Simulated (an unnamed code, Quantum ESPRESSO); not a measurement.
## Pt: heat capacity C_V against temperature, fitted and tested on a withheld row

System: Pt, 1 Pt in the cell, space group Fm-3m. Cell as run: a = 2.805, b = 2.805, c = 2.805 Å, angles 60.0, 60.0, 60.0°, 1 atoms.

Method: DFT PBE, scalar-relativistic, plane waves, PseudoDojo norm-conserving pseudopotentials (Quantum ESPRESSO 7.5). Settings shared by all rows: cutoff 84 Ry, 16×16×16 k-mesh, Marzari-Vanderbilt occupations, smearing width 0.02 Ry, 4×4×4 q-mesh, acoustic sum rule “crystal”, DOS mesh 20×20×20. λ is 0.48 by Gaussian broadening on the dense mesh and 0.55 by the unnamed code's sums without a broadening; neither is converged in the meshes. These are harmonic frequencies at zero temperature: anharmonic shifts and linewidths and thermal expansion are left out. Spin-orbit coupling is left out, which can matter for the heavy elements here. The cutoff lies under the value recommended for these files.

Harmonic thermodynamic functions per atom, summed over the density of states scaled to three modes an atom; melting is ignored.

The table, with one value held back:

| temperature (K) | heat capacity C_V (J/mol-atom/K) |
| --- | --- |
| 0 | 0.00 |
| 50 | 11.71 |
| 100 | 19.88 |
| 200 | 23.49 |
| 300 | 24.28 |
| 400 | ? |
| 500 | 24.70 |
| 600 | 24.78 |
| 700 | 24.82 |
| 800 | 24.85 |
| 900 | 24.87 |
| 1000 | 24.88 |

Q: What heat capacity C_V should the row at temperature = 400 K hold? Fit a suitable law to the other rows.

**Law.** At high temperature the harmonic heat capacity approaches 3R as C_V = 3R (1 − Θ²/20T² + b/T⁴), a parabola in 1/T², with Θ the second-moment Debye temperature. Only rows above 0.85 × 3R are used. In symbols, C_V = c0 + c1 w + c2 w², w = 10⁴/T², with heat capacity C_V in J/mol-atom/K.

**Fit.** Least squares on 8 rows gives c0 = 24.9443, c1 = -6.1016 and c2 = 1.1366.

| temperature (K) | w | computed | fit | computed − fit |
| --- | --- | --- | --- | --- |
| 200 | 0.25 | 23.49 | 23.490 | 0.000 |
| 300 | 0.11111 | 24.28 | 24.280 | 0.000 |
| 500 | 0.04 | 24.70 | 24.702 | -0.002 |
| 600 | 0.027778 | 24.78 | 24.776 | 0.004 |
| 700 | 0.020408 | 24.82 | 24.820 | 0.000 |
| 800 | 0.015625 | 24.85 | 24.849 | 0.001 |
| 900 | 0.012346 | 24.87 | 24.869 | 0.001 |
| 1000 | 0.01 | 24.88 | 24.883 | -0.003 |

The intercept, 24.94, stands against 3R = 24.94 J/(mol K). From the linear term, Θ = √(−20 × 10⁴ c1 / c0) = 221 K.

**Prediction.** At temperature = 400 K, w = 0.0625, so the law predicts 24.567 J/mol-atom/K. The computed value is 24.57 J/mol-atom/K, within one unit of its last digit of the prediction. The row lies between fitted rows, so this is an interpolation. The miss is of the size of the rounding of the printed values.

Wall times in the study that this comes from, which may hold more runs than are used here (PBE, Pt, 1 atom, k-mesh 16×16×16, cutoff 84 Ry, q-mesh 4×4×4), on shared hosts:

| program | run | hardware | wall time |
| --- | --- | --- | --- |
| Quantum ESPRESSO's ph.x | phonons by linear response | 4 MPI ranks of Arm Neoverse V2 | 48 min |
| Quantum ESPRESSO's matdyn.x | phonon density of states, Eliashberg function | 1 thread of Arm Neoverse V2 | 23 s |

Each time is that of one step. Some steps read the files of earlier runs, which need not all be listed here.

[Hosts, paths, dates, database ids (printed as entryN), source tags and the programs' standing remarks are cut or masked in the printed files.]
